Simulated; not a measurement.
**The substitutional impurity Te_Si in ThSiO4 (I4_1/amd) at charge +1**

Wanted: the geometry of Te_Si at charge +1 in ThSiO4 (I4_1/amd), and the states that it brings. We take a cell of 48 host atoms with 1 Si taken out and 1 Te put in.

Method: plane-wave PAW DFT, PBEsol; relaxation and single points of a defect supercell at fixed charge in a uniform background.

### 1. The starting structure

The cell holds 48 atoms: 8 Th, 7 Si, 1 Te and 32 O. Its edges and angles: a = 9.515 Å, b = 9.515 Å, c = 10.083 Å, α = 58.0°, β = 58.0°, γ = 64.0°. It derives from ThSiO4 (space group I4_1/amd). Nearest the centre at fractional (0.500, 0.500, 0.500): Te11 at 0.00 Å, O18 at 1.64 Å, O31 at 1.64 Å, O34 at 1.64 Å, O47 at 1.64 Å, Th4 at 3.15 Å, Th2 at 3.15 Å, O38 at 3.49 Å. The cell carries charge +1.

Known beforehand: the electronic dielectric constant, (3.70, 3.70, 3.93), and the static one, (13.47, 13.47, 11.97), from a response run on this crystal (DFPT, PBEsol) at that run's own cell.

The cell's shortest repeat is 9.5 Å.

Spin is on, and the cell's moment is fixed at 1 μB.

### 2. Relaxation, PBEsol

Random displacements of about 0.05 Å break the site symmetry at the start, so that the relaxation can reach a distorted minimum if there is one. Forces are taken at one point at (¼, ¼, ¼). The cell holds 1 electron fewer than the neutral one, with a uniform background that keeps it neutral on the whole. The electron count is odd, so at least one spin is unpaired; this run locks the moment at 1 μB.

The input, qp1_M1.relax/input.yaml:

```yaml
crystal:
  lattice:
    - [0.0, 7.12975487, 6.30160584]
    - [7.12975487, 0.0, 6.30160584]
    - [7.12975487, 7.12975487, 0.0]
  atoms:
    - { symbol: Th, position: [0.0, 0.0, 0.5] }
    - { symbol: Th, position: [0.25, 0.25, 0.75] }
    - { symbol: Th, position: [0.5, 0.5, 0.0] }
    - { symbol: Th, position: [0.75, 0.75, 0.25] }
    - { symbol: Th, position: [0.125, 0.625, 0.375] }
    - { symbol: Th, position: [0.375, 0.875, 0.625] }
    - { symbol: Th, position: [0.625, 0.125, 0.875] }
    - { symbol: Th, position: [0.875, 0.375, 0.125] }
    - { symbol: Si, position: [0.0, 0.0, 0.0] }
    - { symbol: Si, position: [0.25, 0.25, 0.25] }
    - { symbol: Si, position: [0.5, 0.5, 0.5] }
    - { symbol: Si, position: [0.75, 0.75, 0.75] }
    - { symbol: Si, position: [0.125, 0.625, 0.875] }
    - { symbol: Si, position: [0.375, 0.875, 0.125] }
    - { symbol: Si, position: [0.625, 0.125, 0.375] }
    - { symbol: Si, position: [0.875, 0.375, 0.625] }
    - { symbol: O, position: [0.24484005, 0.42207044, 0.25515995] }
    - { symbol: O, position: [0.49484005, 0.67207044, 0.50515995] }
    - { symbol: O, position: [0.74484005, 0.92207044, 0.75515995] }
    - { symbol: O, position: [0.99484005, 0.17207044, 0.00515995] }
    - { symbol: O, position: [0.11984005, 0.79707044, 0.70292956] }
    - { symbol: O, position: [0.36984005, 0.04707044, 0.95292956] }
    - { symbol: O, position: [0.61984005, 0.29707044, 0.20292956] }
    - { symbol: O, position: [0.86984005, 0.54707044, 0.45292956] }
    - { symbol: O, position: [0.04707044, 0.36984005, 0.63015995] }
    - { symbol: O, position: [0.29707044, 0.61984005, 0.88015995] }
    - { symbol: O, position: [0.54707044, 0.86984005, 0.13015995] }
    - { symbol: O, position: [0.79707044, 0.11984005, 0.38015995] }
    - { symbol: O, position: [0.17207044, 0.99484005, 0.82792956] }
    - { symbol: O, position: [0.42207044, 0.24484005, 0.07792956] }
    - { symbol: O, position: [0.67207044, 0.49484005, 0.32792956] }
    - { symbol: O, position: [0.92207044, 0.74484005, 0.57792956] }
    - { symbol: O, position: [0.07792956, 0.25515995, 0.24484005] }
    - { symbol: O, position: [0.32792956, 0.50515995, 0.49484005] }
    - { symbol: O, position: [0.57792956, 0.75515995, 0.74484005] }
    - { symbol: O, position: [0.82792956, 0.00515995, 0.99484005] }
    - { symbol: O, position: [0.20292956, 0.88015995, 0.29707044] }
    - { symbol: O, position: [0.45292956, 0.13015995, 0.54707044] }
    - { symbol: O, position: [0.70292956, 0.38015995, 0.79707044] }
    - { symbol: O, position: [0.95292956, 0.63015995, 0.04707044] }
    - { symbol: O, position: [0.13015995, 0.45292956, 0.86984005] }
    - { symbol: O, position: [0.38015995, 0.70292956, 0.11984005] }
    - { symbol: O, position: [0.63015995, 0.95292956, 0.36984005] }
    - { symbol: O, position: [0.88015995, 0.20292956, 0.61984005] }
    - { symbol: O, position: [0.00515995, 0.82792956, 0.17207044] }
    - { symbol: O, position: [0.25515995, 0.07792956, 0.42207044] }
    - { symbol: O, position: [0.50515995, 0.32792956, 0.67207044] }
    - { symbol: O, position: [0.75515995, 0.57792956, 0.92207044] }
  supercell: [1, 1, 1]
  defects: [{ substitution: { at: 10, symbol: Te } }]
total_charge: 1
basis:
  ecutwfc: 420
  xc_grid: 2
hamiltonian:
  xc: pbesol
kpoints:
  mp_grid: { grid: [1, 1, 1], shift: [0.25, 0.25, 0.25] }
magnetization:
  spin_polarized: true
  initial_magnetization: 1
  spin_locking: { lock_magnetization: hard }
scf:
  occupations: { method: fixed }
  max_iter: 60
output:
  forces: true
  charged_corrections: { epsilon: [3.7, 3.7, 3.93], static_epsilon: [13.47, 13.47, 11.97] }
relax:
  f_tol: 0.02
  max_steps: 80
  random_displacement: { amplitude: 0.05, seed: 2287 }
checkpoint:
  write: "../qp1_M1.relax.run"
  compress: false
  write_wavefunctions: true
  write_every: 100000
```

Run with:

```sh
dft run input.yaml --threads 4 --pin off --max-ram 7536MiB --backend cpu --events-out ev --progress --plain --runs-dir out
```

Numbers of over 12 decimals in the logs are rounded to 6 here.

Log:

```text
[... repeated set-up lines and file paths are left out, and long positions are rounded to six places ...]
Engine: dft, aarch64-unknown-linux-gnu
Pseudopotentials: kind: paw
Pseudopotential: Th, paw, valence charge 12, recommended cutoff 420 eV (normal), Th.paw
Pseudopotential: Si, paw, valence charge 4, recommended cutoff 420 eV (normal), Si.paw
Pseudopotential: Te, paw, valence charge 16, recommended cutoff 420 eV (normal), Te.paw
Pseudopotential: O, paw, valence charge 6, recommended cutoff 420 eV (normal), O.paw
Functional definition: PBEsol
  exchange = pbesol_x
  correlation = pbesol_c
Crystal: 48 atoms, lattice volume = 640.664 Å³
Basis set: ecut = 420 eV, 12505 PW (Γ), exchange–correlation on 128×128×144 points (8 copies of the dense FFT grid, shifted against one another)
Bands: 214, of which v1, the nominal top of the filled ones, is band 166 counted from 1 (165 counted from 0)
Symmetry: 1 space group operations
k-points: 1
Non-local potential: Th, projectors of the file, l = 0: 3, l = 1: 2, l = 2: 2, l = 3: 3
Non-local potential: Si, projectors of the file, l = 0: 2, l = 1: 2, l = 2: 2
Non-local potential: Te, projectors of the file, l = 0: 2, l = 1: 2, l = 2: 2, l = 3: 2
Non-local potential: O, projectors of the file, l = 0: 2, l = 1: 2, l = 2: 1
PAW form: soft (Blöchl's): semilocal exchange-correlation on the pseudo side does not see the compensation charge
PAW frozen core: Th, regenerated for the run's functional, and the local potential with it (the file was generated under x = pbe(κ = 0.804, μ = 0.219515), c = pbe(β = 0.066725))
PAW frozen core: Si, regenerated for the run's functional, and the local potential with it (the file was generated under x = pbe(κ = 0.804, μ = 0.219515), c = pbe(β = 0.066725))
PAW frozen core: Te, regenerated for the run's functional, and the local potential with it (the file was generated under x = pbe(κ = 0.804, μ = 0.219515), c = pbe(β = 0.066725))
PAW frozen core: O, regenerated for the run's functional, and the local potential with it (the file was generated under x = pbe(κ = 0.804, μ = 0.219515), c = pbe(β = 0.066725))
PAW one-centre angular grid: Th, 590 points (default); XC on 64 Gauss nodes
PAW one-centre angular grid: Si, 110 points (default); XC on 64 Gauss nodes
PAW one-centre angular grid: Te, 590 points (default); XC on 64 Gauss nodes
PAW one-centre angular grid: O, 110 points (default); XC on 64 Gauss nodes
Initial density: superposition of atomic densities (chi_scale 0.1, normalization cell, long waves kept (reshape's long-wave potential 0.08 eV rms))
Starting moments: Σ|m| = 1 μB on 48 of 48 sites
Initial wavefunctions: pseudopotential atomic-orbital guess
Functional: x = pbesol(κ = 0.804, μ = 0.123457), c = pbesol(β = 0.046)
SCF iter   1: F=—  HF=-133740.553265 eV  |F-HF|=—  |Δ(HF+E_count)|=         —  Δρ=3.84e-2 (↑3.84e-2 ↓3.65e-2)  dr2=5.81e1  dr2_m=2.69e-1  M=1.000 μB ∫|m|=1.057 μB  β_m=0.30  ethr=3.10e-3  ⟨swp⟩=4.0  Hψ=1394  notcnv=0  defer=80
preconditioner: auto → Resta (q_TF=auto, 2.444 Å⁻¹)  ε∞=5.5  [insulator: Δε(μ)=0.124 eV  Ē_g=12.119 eV  n_scr=160 (ndim 8)  ℏωp=25.6 eV  f_vac=0.000  ε∞_Penn≈5.5]
spin=Collinear: Resta preconditioning applied to the charge; magnetization (m = ρ↑ − ρ↓) channel mixes plain (no charge-response kernel on spin).
SCF iter   2: F=—  HF=-133731.007603 eV  |F-HF|=—  |Δ(HF+E_count)|=    9.55e0  Δρ=2.57e-2 (↑2.57e-2 ↓2.44e-2)  dr2=2.74e1  dr2_m=1.22e-1  M=1.000 μB ∫|m|=1.045 μB  β_m=0.52  ethr=3.10e-3  ⟨swp⟩=4.0  Hψ=700  notcnv=0  defer=80
SCF iter   3: F=—  HF=-133725.100840 eV  |F-HF|=—  |Δ(HF+E_count)|=    5.91e0  Δρ=1.73e-2 (↑1.73e-2 ↓9.27e-3)  dr2=6.40e0  dr2_m=2.95e-1  M=1.000 μB ∫|m|=1.061 μB  β_m=0.48  ethr=3.10e-3  ⟨swp⟩=7.5  Hψ=1187  notcnv=0  defer=84
SCF iter   4: F=—  HF=-133724.500302 eV  |F-HF|=—  |Δ(HF+E_count)|=   6.01e-1  Δρ=9.89e-3 (↑9.89e-3 ↓4.45e-3)  dr2=1.37e0  dr2_m=1.27e-1  M=1.000 μB ∫|m|=1.046 μB  β_m=0.72  ethr=1.93e-3  ⟨swp⟩=5.5  Hψ=621  notcnv=0  defer=91
SCF iter   5: F=—  HF=-133724.341051 eV  |F-HF|=—  |Δ(HF+E_count)|=   1.59e-1  Δρ=3.79e-3 (↑3.79e-3 ↓2.90e-3)  dr2=3.04e-1  dr2_m=9.99e-3  M=1.000 μB ∫|m|=1.048 μB  β_m=0.74  ethr=4.13e-4  ⟨swp⟩=5.5  Hψ=739  notcnv=0  defer=93
SCF iter   6: F=—  HF=-133724.329318 eV  |F-HF|=—  |Δ(HF+E_count)|=   1.17e-2  Δρ=1.91e-3 (↑1.91e-3 ↓8.99e-4)  dr2=5.40e-2  dr2_m=4.92e-3  M=1.000 μB ∫|m|=1.054 μB  β_m=0.77  ethr=9.17e-5  ⟨swp⟩=5.5  Hψ=964  notcnv=0  defer=93
SCF iter   7: F=—  HF=-133724.325755 eV  |F-HF|=—  |Δ(HF+E_count)|=   3.56e-3  Δρ=1.02e-3 (↑1.02e-3 ↓4.99e-4)  dr2=1.47e-2  dr2_m=1.11e-3  M=1.000 μB ∫|m|=1.053 μB  β_m=0.88  ethr=1.63e-5  ⟨swp⟩=6.0  Hψ=671  notcnv=0  defer=93
SCF iter   8: F=—  HF=-133724.326915 eV  |F-HF|=—  |Δ(HF+E_count)|=   1.16e-3  Δρ=3.27e-4 (↑3.27e-4 ↓2.77e-4)  dr2=2.23e-3  dr2_m=4.63e-5  M=1.000 μB ∫|m|=1.052 μB  β_m=0.81  ethr=4.45e-6  ⟨swp⟩=6.0  Hψ=683  notcnv=0  defer=93
SCF iter   9: F=—  HF=-133724.327550 eV  |F-HF|=—  |Δ(HF+E_count)|=   6.35e-4  Δρ=8.53e-5 (↑8.53e-5 ↓7.79e-5)  dr2=1.50e-4  dr2_m=4.08e-6  M=1.000 μB ∫|m|=1.052 μB  β_m=0.82  ethr=6.75e-7  ⟨swp⟩=3.0  Hψ=651  notcnv=0  defer=93
SCF iter  10: F=—  HF=-133724.327591 eV  |F-HF|=—  |Δ(HF+E_count)|=   4.05e-5  Δρ=3.51e-5 (↑3.51e-5 ↓3.27e-5)  dr2=2.64e-5  dr2_m=2.90e-7  M=1.000 μB ∫|m|=1.052 μB  β_m=0.75  ethr=4.54e-8  ⟨swp⟩=2.5  Hψ=668  notcnv=0  defer=93
SCF iter  11: F=-133724.327591 eV  HF=-133724.327591 eV  |F-HF|=9.49e-8  |Δ(HF+E_count)|=   1.17e-7  Δρ=1.28e-5 (↑1.28e-5 ↓1.17e-5)  dr2=3.89e-6  dr2_m=3.65e-8  M=1.000 μB ∫|m|=1.052 μB  ethr=3.02e-9  ⟨swp⟩=5.0  Hψ=1339  notcnv=0
SCF 1 converged in 11 iterations: F = -133724.327591 eV  dr2 = 3.89e-6
  greatest PAW one-centre occupation: 1.002 electrons in one spin orbital (limit 2), on the Te atom at site 10 (counted from 0), in its partial waves of l = 2
relax step   1: F+E_penalty+E_count = -133724.32759075 eV  Δ(F+E_penalty+E_count) = +0.000e0 eV  max|allowed force component| = 1.387e1 eV/Å  Δτ_max = 0.0000 Å  (11 SCF iters, dr2 threshold 1.00e-5 eV, accepted)
[... the SCF cycles and remarks between the steps are left out from here to the last step ...]
relax step   2: F+E_penalty+E_count = -133729.98921457 eV  Δ(F+E_penalty+E_count) = -5.662e0 eV  max|allowed force component| = 3.284e0 eV/Å  Δτ_max = 0.1986 Å  (7 SCF iters, dr2 threshold 1.00e-4 eV, accepted)
relax step   3: F+E_penalty+E_count = -133731.19118391 eV  Δ(F+E_penalty+E_count) = -1.202e0 eV  max|allowed force component| = 9.875e-1 eV/Å  Δτ_max = 0.1196 Å  (6 SCF iters, dr2 threshold 1.00e-4 eV, accepted)
relax step   4: F+E_penalty+E_count = -133731.48995601 eV  Δ(F+E_penalty+E_count) = -2.988e-1 eV  max|allowed force component| = 4.314e-1 eV/Å  Δτ_max = 0.2000 Å  (7 SCF iters, dr2 threshold 6.09e-5 eV, accepted)
relax step   5: F+E_penalty+E_count = -133731.55208062 eV  Δ(F+E_penalty+E_count) = -6.212e-2 eV  max|allowed force component| = 5.562e-1 eV/Å  Δτ_max = 0.1113 Å  (7 SCF iters, dr2 threshold 1.68e-5 eV, accepted)
relax step   6: F+E_penalty+E_count = -133731.63535672 eV  Δ(F+E_penalty+E_count) = -8.328e-2 eV  max|allowed force component| = 3.840e-1 eV/Å  Δτ_max = 0.1030 Å  (6 SCF iters, dr2 threshold 5.91e-5 eV, accepted)
relax step   7: F+E_penalty+E_count = -133731.77018991 eV  Δ(F+E_penalty+E_count) = -1.348e-1 eV  max|allowed force component| = 4.019e-1 eV/Å  Δτ_max = 0.2000 Å  (7 SCF iters, dr2 threshold 7.03e-5 eV, accepted)
relax step   8: F+E_penalty+E_count = -133731.82102957 eV  Δ(F+E_penalty+E_count) = -5.084e-2 eV  max|allowed force component| = 6.710e-2 eV/Å  Δτ_max = 0.0864 Å  (6 SCF iters, dr2 threshold 7.70e-5 eV, accepted)
relax step   9: F+E_penalty+E_count = -133731.82280987 eV  Δ(F+E_penalty+E_count) = -1.780e-3 eV  max|allowed force component| = 3.804e-2 eV/Å  Δτ_max = 0.0235 Å  (9 SCF iters, accepted)
SCF iter   1: F=—  HF=-133731.823023 eV  |F-HF|=—  |Δ(HF+E_count)|=         —  Δρ=4.95e-4 (↑4.44e-4 ↓4.95e-4)  dr2=2.02e-3  dr2_m=8.39e-5  M=1.000 μB ∫|m|=1.088 μB  β_m=0.30  ethr=6.36e-6  ⟨swp⟩=6.0  Hψ=860  notcnv=0  defer=93
SCF iter   2: F=—  HF=-133731.822940 eV  |F-HF|=—  |Δ(HF+E_count)|=   8.33e-5  Δρ=3.52e-4 (↑3.17e-4 ↓3.52e-4)  dr2=1.05e-3  dr2_m=4.49e-5  M=1.000 μB ∫|m|=1.088 μB  β_m=0.65  ethr=6.10e-7  ⟨swp⟩=1.0  Hψ=444  notcnv=0  defer=93
SCF iter   3: F=—  HF=-133731.822862 eV  |F-HF|=—  |Δ(HF+E_count)|=   7.83e-5  Δρ=7.19e-5 (↑6.88e-5 ↓7.19e-5)  dr2=1.01e-4  dr2_m=4.46e-7  M=1.000 μB ∫|m|=1.088 μB  β_m=0.57  ethr=3.17e-7  ⟨swp⟩=2.5  Hψ=747  notcnv=0  defer=90
SCF iter   4: F=—  HF=-133731.822841 eV  |F-HF|=—  |Δ(HF+E_count)|=   2.09e-5  Δρ=1.86e-5 (↑1.74e-5 ↓1.86e-5)  dr2=5.64e-6  dr2_m=4.20e-8  M=1.000 μB ∫|m|=1.088 μB  β_m=0.69  ethr=3.04e-8  ⟨swp⟩=2.0  Hψ=645  notcnv=0  defer=88
SCF iter   5: F=—  HF=-133731.823589 eV  |F-HF|=—  |Δ(HF+E_count)|=   7.49e-4  Δρ=8.39e-6 (↑8.03e-6 ↓8.39e-6)  dr2=1.40e-6  dr2_m=5.93e-9  M=1.000 μB ∫|m|=1.088 μB  β_m=0.72  ethr=1.70e-9  ⟨swp⟩=2.0  Hψ=642  notcnv=0  defer=88
SCF iter   6: F=—  HF=-133731.823590 eV  |F-HF|=—  |Δ(HF+E_count)|=   2.73e-7  Δρ=4.10e-6 (↑3.73e-6 ↓4.10e-6)  dr2=3.47e-7  dr2_m=1.46e-9  M=1.000 μB ∫|m|=1.088 μB  β_m=0.66  ethr=4.24e-10  ⟨swp⟩=2.0  Hψ=645  notcnv=0  defer=88
SCF iter   7: F=-133731.823590 eV  HF=-133731.823590 eV  |F-HF|=1.63e-8  |Δ(HF+E_count)|=   6.81e-9  Δρ=1.10e-6 (↑1.09e-6 ↓1.10e-6)  dr2=2.57e-8  dr2_m=1.01e-10  M=1.000 μB ∫|m|=1.088 μB  ethr=3.02e-11  ⟨swp⟩=4.0  Hψ=1255  notcnv=0
SCF 10 converged in 7 iterations: F = -133731.823590 eV  dr2 = 2.57e-8
relax step  10: F+E_penalty+E_count = -133731.82358954 eV  Δ(F+E_penalty+E_count) = -7.797e-4 eV  max|allowed force component| = 9.771e-3 eV/Å  Δτ_max = 0.0158 Å  (7 SCF iters, accepted)
NSCF: frozen V_eff on 1 k-points
the band table was solved once a step of the walk had ended and its energy, with any forces and stress, was formed, with the checks that follow a solve (2162 applications of the Hamiltonian). They found nothing against the state; [...]
SCF converged after 7 iterations
Stability checked in part: among states of this total moment the steps that led to this state did not find it unstable. No probe was made; neither looks for a lower state of another moment (fixed_total_moment; see scf.lower_state_search)
Magnetization: 1.0000 μB (166.0000 up, 165.0000 down)
Absolute magnetization: 1.0922 μB (∫|ρ↑−ρ↓|, with the PAW one-centre terms)
Spin contamination: 0.0024 ħ² per cell (⟨S²⟩ above its minimum at these occupations)
Per-site moments (μB) at R_I (Å): [(1.4252533941454459e-5, 0.971391), (0.000393205, 0.971341), (8.467157697358783e-5, 0.968752), [... 45 left out ...]
Free energy (F): -133731.823590 eV
Harris-Foulkes:  -133731.823590 eV  (|F-HF|=1.63e-8)
Internal energy: -133731.823590 eV  (E = F + TS)
E sigma→0 (E₀):  -133731.823590 eV
Fermi energy:    8.510958 (↑ 8.510958, ↓ 7.920769) eV
--- Per-component energies (eV) ---
  E_band       = -570.987372
  E_kinetic    = 7970.553162
  E_local      = -16856.863818  (includes V_loc(G=0)·N_el)
  E_nonlocal   = 2673.489740
  E_hartree    = 6226.821546
  E_xc         = -5954.765301
  E_vxc        = -4882.400368  (∫ρ·V_xc dr)
  E_paw        = -107948.963078  (= ΣΔE_a)
  E_vpaw       = -1929.487852  (= ΣTr[D̂ρ^β])
  E_aug_tail   = 0.078939  (compensation charges beyond the density's cutoff)
  E_ewald      = -19844.998361
  E_core_change = 2.823582  (= ΣΔE_core)
  E_smearing   = -0.000000  (= −TS)
  E_closure    = 0.000000  (closes the sum)
  E_deformation_potential = 17.879707  (in the stress; not in F)
  Σ components = -133731.823590   (vs F -133731.823590, Δ=0.00e0)
--- Forces (eV/Å), atoms counted from 1 ---
  atom   1  Th     0.00018533     0.00093713     0.00267004
  atom   2  Th    -0.00300054     0.00407890    -0.00233270
  [... 1 atom left out ...]
  atom   4  Th    -0.00417740     0.00514869     0.00020129
  [... 6 atoms left out ...]
  atom  11  Te     0.00156905     0.00931250    -0.00897915
  [... 6 atoms left out ...]
  atom  18  O      0.00060427     0.00274239     0.00977101
  [... 8 atoms left out ...]
  atom  27  O      0.00056096     0.00080366    -0.00293990
  [... 3 atoms left out ...]
  atom  31  O     -0.00845725    -0.00457996     0.00109598
  [... 2 atoms left out ...]
  atom  34  O      0.00032011     0.00162948    -0.00110618
  [... 3 atoms left out ...]
  atom  38  O     -0.00204037     0.00035405     0.00085321
  [... 2 atoms left out ...]
  atom  41  O     -0.00733211    -0.00167684    -0.00086625
  [... 5 atoms left out ...]
  atom  47  O     -0.00293940    -0.00501629     0.00736206
  [... 1 atom left out ...]
  max |Σ_I F_I| component: 3.00e-5 eV/Å
--- Charged-cell corrections in eV (Makov–Payne, q = +1.000 e, ε = [13.470, 13.470, 11.970]) ---
  F (periodic)     = -133731.823590  (uncorrected; the corrections below are reported, never added to it)
  E_corr1          = +0.186262  (monopole, q²α_M/2ε̄L, of the cell on which ε is isotropic)
  F Makov-Payne    = -133731.637328  (F + E_corr1; no measured alignment; for a localised charge, not one spread in a band: unchecked)
  no potential alignment in this run, which stands beside a crystal: run the host's input off dft write-host-input, and read the two finished runs by dft place-levels (neither reads a slab, a wire or a sheet, whose cell leaves a vacuum)
--- Band table (eV) ---
  k-point 0 ↑: bands = ["-29.5068", "-29.4810", "-29.4048", "-29.3627", [... 206 left out ...] "14.2375", "14.2482", "14.2662", "14.2794"]
  k-point 0 ↓: bands = ["-29.4617", "-29.3998", "-29.3638", "-29.2998", [... 206 left out ...] "14.2399", "14.2518", "14.2697", "14.2818"]
--- Relaxed structure (10 steps of the walk, 10 accepted, 0 SCFs on fresh bases) ---
  F+E_penalty+E_count = -133731.82358954 eV   max|allowed force component| = 9.771e-3 eV/Å
  atoms:
    - { symbol: Th, position: [-0.000179, -6.691639469756668e-5, 0.498515] }
    - { symbol: Th, position: [0.240310, 0.240135, 0.760845] }
    [... 1 atom left out ...]
    - { symbol: Th, position: [0.759093, 0.759704, 0.241654] }
    [... 6 atoms left out ...]
    - { symbol: Te, position: [0.498605, 0.500781, 0.536399] }
    [... 6 atoms left out ...]
    - { symbol: O, position: [0.476968, 0.739623, 0.455698] }
    [... 8 atoms left out ...]
    - { symbol: O, position: [0.554689, 0.860960, 0.124994] }
    [... 3 atoms left out ...]
    - { symbol: O, position: [0.678726, 0.498491, 0.330133] }
    [... 2 atoms left out ...]
    - { symbol: O, position: [0.320587, 0.500365, 0.506917] }
    [... 3 atoms left out ...]
    - { symbol: O, position: [0.445574, 0.138367, 0.541816] }
    [... 2 atoms left out ...]
    - { symbol: O, position: [0.138003, 0.452279, 0.864382] }
    [... 5 atoms left out ...]
    - { symbol: O, position: [0.520719, 0.262212, 0.674584] }
    [... 1 atom left out ...]
```

It took 2.2 min on 4 threads of Arm Neoverse V1, shared host; peak memory 1.8 GiB; 8.5 min of CPU time.

Relaxation path:

| step | energy less that of the first step (eV) | largest force component (eV/Å) |
| --- | --- | --- |
| 1 | 0.0000 | 13.8684 |
| 2 | -5.6616 | 3.2845 |
| 3 | -6.8636 | 0.9875 |
| 4 | -7.1624 | 0.4314 |
| 5 | -7.2245 | 0.5562 |
| 6 | -7.3078 | 0.3840 |
| 7 | -7.4426 | 0.4019 |
| 8 | -7.4934 | 0.0671 |
| 9 | -7.4952 | 0.0380 |
| 10 | -7.4960 | 0.0098 |

The atoms that moved most (Å, from the sites as typed, ahead of the random displacement, the mean shift of all atoms taken out):

| atom | dx | dy | dz | length |
| --- | --- | --- | --- | --- |
| O18 | 0.129 | -0.478 | 0.315 | 0.587 |
| O47 | -0.451 | 0.131 | -0.314 | 0.565 |
| Te11 | 0.265 | 0.252 | -0.002 | 0.366 |
| O26 | -0.117 | -0.029 | 0.059 | 0.134 |
| O39 | -0.031 | -0.110 | -0.057 | 0.128 |
| Th2 | 0.007 | 0.011 | -0.121 | 0.122 |
| Th6 | 0.092 | -0.031 | 0.073 | 0.121 |
| Th4 | 0.010 | 0.008 | 0.120 | 0.121 |

The largest force component ends at 0.0098 eV/Å, within the tolerance of 0.02 eV/Å. The energy fell by 7.50 eV, counted from the randomly displaced start.

Neighbours of Te11 at the end:

| atom | distance (Å) |
| --- | --- |
| O34 | 1.870 |
| O31 | 1.871 |
| O18 | 1.918 |
| O47 | 1.918 |
| O41 | 3.267 |
| O24 | 3.281 |
| Th2 | 3.289 |
| Th4 | 3.292 |

(Part 1 of 2 ends here.)

[Logs are printed without paths, hosts, clocks, repeated set-up lines and the standing remarks that a program may print on its own settings, such as how far it seeks lower states.]

[Hosts, paths, dates, database ids (printed as entryN), source tags and the programs' standing remarks are cut or masked in the printed files.]

[A defect's name tells the site on which it was built; relaxed atoms can leave that site.]

[For some hosts the program warned that the k-mesh of the response run may be too coarse for force constants and the static dielectric constant; such warnings are not shown here.]
